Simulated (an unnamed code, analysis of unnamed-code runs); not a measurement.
# AlH3 (R-3c): V_H, q = 0, part 2 of 2

Wanted: the geometry of V_H at charge 0 in AlH3 (R-3c), and the states that it brings. We take a cell of 64 host atoms with 1 H taken out.

unnamed code; plane-wave PAW DFT, r2SCAN; relaxation and single points of a defect supercell.

So far: Set-up; Relaxing the atoms, r2SCAN.

### 3. Levels and charges at this geometry

Level of this step: plane-wave PAW DFT, r2SCAN; single point of a neutral defect supercell on the structure relaxed with r2SCAN; PAW set soft_1 (unnamed code).

Defect states can disperse in a cell of this size, so the energy is taken again at a 2×2×2 shifted mesh, on the relaxed structure. This run also reports how far each state near the gap is spread, and the spin density at the nuclei.

The sampling is now a 2×2×2 shifted mesh.

q0_M1.point/input.yaml reads:

```yaml
crystal:
  checkpoint: "../q0_M1.relax_smeared.run"
  host: checkpoint
basis:
  ecutwfc: 500
  xc_grid: 2
hamiltonian:
  xc: r2scan
  pseudopotentials: { kind: paw, paw: { folder: soft_1 } }
kpoints:
  mp_grid: { grid: [2, 2, 2], shift: [0.5, 0.5, 0.5] }
magnetization:
  spin_polarized: true
  initial_magnetization: 1
  spin_locking: { lock_magnetization: hard }
scf:
  occupations: { method: fermi_dirac, width: 0.01 }
  max_iter: 60
output:
  forces: true
  eigenvalues: true
  charged_corrections:
    epsilon: [5.03, 5.03, 5.22]
    static_epsilon: [11.55, 11.55, 14.49]
    defect_position: [0.375, 0.561265, 0.688735]
  eigenstates: { localisation: true }
  populations: true
  efg: {}
  band_densities: [{ bands: [v1, v1] }, { bands: [c1, c1] }]
  write_density: true
  write_potential: true
  volumetric_format: npy
checkpoint:
  read: "../q0_M1.relax_smeared.run"
  write: "../q0_M1.point.run"
  compress: false
  write_wavefunctions: false
  write_every: 100000
```

Launch:

```console
dft run input.yaml --threads 4 --pin off --max-ram 7536MiB --backend cpu --events-out ev --progress --plain --runs-dir out
```

Numbers of over 12 decimals in the logs are rounded to 6 here.

Log:

```text
[...]
crystal.checkpoint: the structure is that of <dir>, a `relax` run, at its step 5: its result, under r2scan at a charge of 0 e; 63 atoms read, 0 with a starting moment; crystal.structure_sha256 for this input is
[...]
Crystal: 63 atoms, lattice volume = 533.133 Å³
Basis set: ecut = 500 eV, 13517 PW (Γ), exchange–correlation on 144×144×144 points (8 copies of the dense FFT grid, shifted against one another)
Bands: 111, of which v1, the nominal top of the filled ones, is band 48 counted from 1 (47 counted from 0)
Symmetry: 1 space group operations
[...]
k-points: 4 of 8 (time reversal used)
[...]
Stability of the state it starts from, as read at its close in the collinear treatment: not read, because the mixer in use, unlike msr1, does not test its closes by its own steps (another_mixer); its run was given moments
Starting moments: Σ|m| = 1 μB on 63 of 63 sites; this step starts from the density that it was given
[...]
SCF iter  10: F=-9399.043051 eV  HF=-9399.043051 eV  |F-HF|=1.34e-9  |Δ(HF+E_count)|=   9.21e-9  Δρ=5.27e-7 (↑5.26e-7 ↓5.27e-7)  dr2=3.23e-9  dr2_τ=6.50e-11  dr2_m=7.14e-11  M=1.000 μB ∫|m|=1.074 μB  ethr=1.08e-11  ⟨swp⟩=6.5  Hψ=2812  notcnv=0
SCF 1 converged in 10 iterations: F = -9399.043051 eV  dr2 = 3.23e-9
[...]
this state was not tested for a lower state beside it, because the mixer in use, unlike msr1, does not test its closes by its own steps (another_mixer; see scf.mixing.algorithm and scf.lower_state_search)
SCF converged after 10 iterations
Magnetization: 1.0000 μB (48.0000 up, 47.0000 down)
Absolute magnetization: 1.0813 μB (∫|ρ↑−ρ↓|, with the PAW one-centre terms)
[...]
Per-site moments (μB) at R_I (Å): [(0.000614646, 0.708924), (0.000373954, 0.706060), (0.000389871, 0.708924), [... 60 left out ...]
Free energy (F): -9399.043051 eV
[...]
Internal energy: -9399.043051 eV  (E = F + TS)
E sigma→0 (E₀):  -9399.043051 eV
Fermi energy:    3.588501 (↑ 3.700258, ↓ 2.526153) eV
[...]
--- Forces (eV/Å), atoms counted from 1 ---
  atom   1  Al    -0.00373564    -0.00238890    -0.02573453
  atom   2  Al     0.00191831     0.00506165    -0.01004431
  [... 10 atoms left out ...]
  atom  13  H     -0.07908840     0.00828756    -0.00836060
  [... 9 atoms left out ...]
  atom  23  H      0.05419752     0.05997225     0.02019317
  [... 1 atom left out ...]
  atom  25  Al    -0.04804299     0.00749684     0.00411782
  [... 1 atom left out ...]
  atom  27  H     -0.02450320    -0.07307968     0.01815587
  atom  28  H     -0.08039279    -0.01436477    -0.01778595
  [... 1 atom left out ...]
  atom  30  H      0.03136748     0.07288795     0.00914521
  atom  31  H      0.07386788     0.00771890     0.00363145
  [... 10 atoms left out ...]
  atom  42  H     -0.04868906    -0.06011776    -0.00474766
  [... 12 atoms left out ...]
  atom  55  H      0.07550650    -0.01656428    -0.02093972
  [... 1 atom left out ...]
  atom  57  Al     0.02291954     0.04089550    -0.00418391
  [... 6 atoms left out ...]
  max |Σ_I F_I| component: 4.45e-5 eV/Å
--- PAW observables at the nuclei: V_zz in 10²¹ V/m², potentials from the cell's mean, atoms counted from 1 ---
  [... 24 lines on atoms farther from the defect left out ...]
  atom  13  H  V_zz =    +1.281803   η = 0.1531   by run symmetry: allowed
            electrostatic potential = -39.334373 V   contact ρ = 3.110023 e/Å³   contact ρ_s (e/Å³): all electrons +0.044997, valence +0.045377
  [... 18 lines on atoms farther from the defect left out ...]
  atom  23  H  V_zz =    +1.206424   η = 0.1745   by run symmetry: allowed
[...]
atom  25  Al V_zz =    +0.912858   η = 0.0711   by run symmetry: allowed
[...]
atom  27  H  V_zz =    +1.239188   η = 0.1743   by run symmetry: allowed
[...]
atom  28  H  V_zz =    +1.204622   η = 0.1749   by run symmetry: allowed
[...]
atom  30  H  V_zz =    +1.281270   η = 0.1533   by run symmetry: allowed
[...]
atom  31  H  V_zz =    +1.294796   η = 0.1359   by run symmetry: allowed
[...]
atom  42  H  V_zz =    +1.293111   η = 0.1361   by run symmetry: allowed
[...]
atom  55  H  V_zz =    +1.240399   η = 0.1743   by run symmetry: allowed
[...]
atom  57  Al V_zz =    +0.909453   η = 0.0741   by run symmetry: allowed
[...]
--- Band table (eV; the first three rows and the last of 8) ---
[...]
[... further k-points left out ...]
--- Löwdin populations: 63 sites ---
  site symbol       q [e]    m [muB]
     0     Al      2.2036     0.0036
     1     Al      2.1989     0.0046
  [... 10 atoms left out ...]
    12      H      1.2440     0.0137
  [... 9 atoms left out ...]
    22      H      1.2358     0.0081
  [... 1 atom left out ...]
    24     Al      2.3389     0.3319
  [... 1 atom left out ...]
    26      H      1.2370     0.0110
    27      H      1.2357     0.0081
  [... 1 atom left out ...]
    29      H      1.2440     0.0136
    30      H      1.2442     0.0149
  [... 10 atoms left out ...]
    41      H      1.2441     0.0149
  [... 12 atoms left out ...]
    54      H      1.2370     0.0110
  [... 1 atom left out ...]
    56     Al      2.3389     0.3325
  [... 6 atoms left out ...]
  spilling = 0.009190 (of n_electrons = 95.000000)
--- Band densities, each state counted as filled ---
  window                                       electrons  max residual (eV)  cut levels
  bands: [v1, v1]                    1.000000 + 1.000000             3.2e-4           0
  bands: [c1, c1]                    1.000000 + 1.000000             2.9e-4           0
```

Run time: 76 s. Hardware: 4 threads of Arm Neoverse V1, shared host; peak memory 2.2 GiB; 5 min of CPU time.

Under r2SCAN at a 2×2×2 shifted mesh the largest force component on this structure is 0.08 eV/Å.

States next to the filling edge at the first k-point, on the run's own zero (eigenstates.tsv). The participation number counts the atoms that a state is spread over, of 63; bands count from 0.

| spin | band | energy (eV) | occupation | participation | largest share on | share |
| --- | --- | --- | --- | --- | --- | --- |
| down | 41 | 0.221 | 1.00 | 38.6 | H20 | 0.04 |
| down | 42 | 0.456 | 1.00 | 18.6 | H35 | 0.16 |
| down | 43 | 0.609 | 1.00 | 38.2 | H62 | 0.03 |
| down | 44 | 0.670 | 1.00 | 23.4 | H59 | 0.10 |
| down | 45 | 0.715 | 1.00 | 38.7 | H23 | 0.04 |
| down | 46 | 0.750 | 1.00 | 34.0 | H43 | 0.06 |
| down | 47 | 4.375 | 0.00 | 35.9 | Al25 | 0.08 |
| down | 48 | 4.708 | 0.00 | 27.9 | Al57 | 0.11 |
| down | 49 | 5.433 | 0.00 | 60.6 | Al41 | 0.02 |
| down | 50 | 5.463 | 0.00 | 59.6 | Al56 | 0.02 |
| down | 51 | 5.567 | 0.00 | 58.1 | Al57 | 0.03 |
| up | 42 | 0.406 | 1.00 | 18.0 | H35 | 0.18 |
| up | 43 | 0.582 | 1.00 | 38.7 | H36 | 0.03 |
| up | 44 | 0.653 | 1.00 | 23.1 | H59 | 0.10 |
| up | 45 | 0.686 | 1.00 | 39.0 | H50 | 0.03 |
| up | 46 | 0.724 | 1.00 | 34.1 | H43 | 0.06 |
| up | 47 | 2.923 | 1.00 | 10.7 | Al57 | 0.20 |
| up | 48 | 4.468 | 0.00 | 48.6 | Al25 | 0.04 |
| up | 49 | 5.403 | 0.00 | 60.4 | Al41 | 0.02 |
| up | 50 | 5.420 | 0.00 | 59.3 | H23 | 0.02 |
| up | 51 | 5.481 | 0.00 | 59.4 | Al49 | 0.03 |
| up | 52 | 5.992 | 0.00 | 58.3 | Al57 | 0.03 |

Under r2SCAN at the first k-point of a 2×2×2 shifted mesh, the highest filled state is spin up, spread over 11 of 63 atoms, and the lowest empty one, 1.45 eV above it, is spin down, spread over 36 of 63 atoms.

Valence electrons by atom (Löwdin), nearest atoms first, with the excess over far atoms of the same element, which can also hold differences between inequivalent host sites (the log counts sites from 0):

| atom | distance from the centre (Å) | electrons | excess |
| --- | --- | --- | --- |
| Al57 | 1.66 | 2.339 | 0.137 |
| Al25 | 1.66 | 2.339 | 0.137 |
| H30 | 2.35 | 1.244 | -0.004 |
| H13 | 2.35 | 1.244 | -0.003 |
| H28 | 2.38 | 1.236 | -0.012 |
| H23 | 2.39 | 1.236 | -0.012 |
| H42 | 2.39 | 1.244 | -0.003 |
| H31 | 2.40 | 1.244 | -0.003 |

The atoms' spheres hold 0.22 of the 1 μB, none over 0.03 μB.

Contact couplings A = (2/3) μ0 ge μB gN μN ρs / (2S h), for each element's most abundant magnetic isotope:

| atom | isotope | distance from the centre (Å) | contact spin density (e/Å³) | A (MHz) |
| --- | --- | --- | --- | --- |
| Al57 | 27Al | 1.66 | 1.84 | 318.5 |
| Al25 | 27Al | 1.66 | 1.84 | 317.1 |
| H42 | 1H | 2.39 | 0.0505 | 33.4 |
| H31 | 1H | 2.40 | 0.0503 | 33.4 |
| Al40 | 27Al | 3.20 | 0.187 | 32.3 |
| Al18 | 27Al | 3.21 | 0.187 | 32.3 |
| H13 | 1H | 2.35 | 0.0450 | 29.8 |
| H30 | 1H | 2.35 | 0.0448 | 29.7 |
| Al41 | 27Al | 4.05 | 0.164 | 28.4 |
| Al17 | 27Al | 4.05 | 0.164 | 28.3 |

Spin density in the ac plane at fractional y = 0.561, through the centre, with atoms of H and Al within 0.45 Å of it.

Ten even steps from '_' (0.00 e/Å³) to '@' (0.14 e/Å³), each cell a mean:
```
__________________..________________________________
____________________________________________________
____________________________________________________
____________........________________________________
____________..------..______________________________
____________::--++++==::..__________________________
____________..--**##**==::__________________________
____________..--++%%%%**--..________________________
______________..==##@@%%++--..______________________
________________::++%%@@##==..______________________
__________________::==++++--..______________________
____________________..........______________________
____________________________________________________
____________________________________________________
____________________________________________________
____________________________________________________
____________________________________________________
____________________________________________________
____________________________________________________
____________________________________________________
____________________________________________________
____________________________________________________
____________________________________________________
________________....________________________________
```
Columns run along a (9.4 Å), rows up along c (9.4 Å). Atoms in or near the plane, at fractional coordinates: H at (0.37, 0.19), Al at (0.00, 0.50), H at (0.31, 0.94), H at (0.88, 0.19), Al at (0.49, 0.50), H at (0.87, 0.69).

Valence density in the ac plane at fractional y = 0.561, through the centre, with atoms of H and Al within 0.45 Å of it. It is the smooth field of the valence electrons, not physical close to the nuclei.

Ten steps, logarithmic in the rise over the least value, from '0' (0.0 e/Å³) to '9' (1.4 e/Å³), each cell a mean:
```
45543346887534554334677753
45654335787654565433567764
55554334566555555433355655
45544333444444554433344444
44443333333333444333455433
24443223343222344323577642
22332123444321233223589863
21111112444432111112479985
31000112445543100001357886
42100123455554310012345676
44211245555444431123555555
45432246765434543224676543
45543246776534554324677753
45554335676544555433567764
45554333555555555433356655
45544333444444554433344444
44443334554334444333455433
24443235776422344323577642
22332235898632233213589863
21121124799752111111479985
31000013578763100001357886
42100123456764210012345676
44210234555554421124555555
45432246765444543224676543
```
Columns run along a (9.4 Å), rows up along c (9.4 Å). Atoms in or near the plane, at fractional coordinates: H at (0.37, 0.19), Al at (0.00, 0.50), H at (0.31, 0.94), H at (0.88, 0.19), Al at (0.49, 0.50), H at (0.87, 0.69).

Electrostatic potential energy in the ac plane at fractional y = 0.561, through the centre, with atoms of H and Al within 0.45 Å of it. With pseudopotentials it is smooth inside the atoms' cores, unlike the true potential.

Values in eV, 13 rows by 16 columns, each cell a mean:
```
-11  -5   4   6   4  -4  -5 -10 -11  -6   4   6   5   0  -5 -10
 -7  -3   4   5   4   4   4  -1  -7  -3   3   5   4   4   4  -1
  5   4   6   6   4   4   5   6   5   4   5   6   4   3   5   6
  7   7   7   7   6   5   5   6   7   7   7   7   5  -7  -5   6
  6   7   7   7   6   4   2   4   6   7   7   7   6   1  -8   3
 -1   5   7   7   5   0 -10  -9  -2   5   7   7   5   1  -9  -9
-10  -2   6   6   4  -1 -10  -6  -9  -2   6   6   4  -1 -10  -8
-12  -7   3   5   5   3   1  -8 -12  -6   3   5   5   3   1  -8
  1   1   4   5   4   4   5   4   1   2   4   5   4   4   5   4
  6   6   6   6   5  -2   2   6   6   6   6   6   5  -1   2   6
  7   7   7   7   6  -5 -11   4   7   7   7   7   6  -4 -12   4
  4   7   7   7   6   2  -4  -1   4   7   7   7   6   2  -4  -1
 -7   3   6   7   5   1 -11 -11  -7   3   6   7   5   0 -11 -10
```
Columns run along a (9.4 Å; values clipped at the 3rd and 97th percentile), rows up along c (9.4 Å). Atoms in or near the plane, at fractional coordinates: H at (0.37, 0.19), Al at (0.00, 0.50), H at (0.31, 0.94), H at (0.88, 0.19), Al at (0.49, 0.50), H at (0.87, 0.69).

From the caveats of place-levels on the r2SCAN run of this state at a 2×2×2 shifted mesh, each cut to its opening words:

- charge 0 (1 μB): its alignment with the host at atomic sites is doubtful: the cell is too small to show whether the defect's potential has decayed: take a larger one
- charge 0 (1 μB): flagged: stability check not made

### 4. Summary of results

| Quantity | Value |
| --- | --- |
| charge | 0 |
| total moment | 1.00 μB, locked in the input |
| energy gained in the first finished relaxation of this state as set up | 0.74 eV, from the randomly displaced start |
| largest displacement from the ideal sites | 0.08 Å |
| atoms nearest to the centre | Al 1.66, Al 1.66, H 2.35, H 2.35, H 2.38, H 2.39, H 2.39, H 2.40, H 2.42, H 2.42 Å |
| highest filled state at the first k-point | spin up, spread over 11 of 63 atoms |
| lowest empty state at the first k-point | 1.45 eV above it, spin down, spread over 36 of 63 atoms |
| largest contact hyperfine coupling | 318 MHz (27Al, Al57) |

At charge 0 the cell relaxes by 0.74 eV from its start (a figure that depends in part on that start) in its first finished relaxation; after the last one (r2SCAN) atoms stand up to 0.08 Å from the ideal sites; at the first k-point the highest filled state is spread over 11 of 63 atoms and the lowest empty one lies 1.45 eV above it. place-levels (r2SCAN) holds charge 0 at 1 μB, and puts (+1/0) at 2.80 eV above the valence top, with a gap of 3.05 eV. The energy fell by 0.741 eV from the randomly displaced start; against the sites as typed, H30 ends farthest off, by 0.08 Å, once the mean shift is taken out. What this leaves open: the images are only 8.9 Å apart; r2SCAN makes the gap too small and tends to spread out bound carriers.

[Logs are printed without paths, hosts, clocks, repeated set-up lines and the standing remarks that a program may print on its own settings, such as how far it seeks lower states.]

[Hosts, paths, dates, database ids (printed as entryN), source tags and the programs' standing remarks are cut or masked in the printed files.]

[A defect's name tells the site on which it was built; relaxed atoms can leave that site.]

[For some hosts the program warned that the k-mesh of the response run may be too coarse for force constants and the static dielectric constant; such warnings are not shown here.]
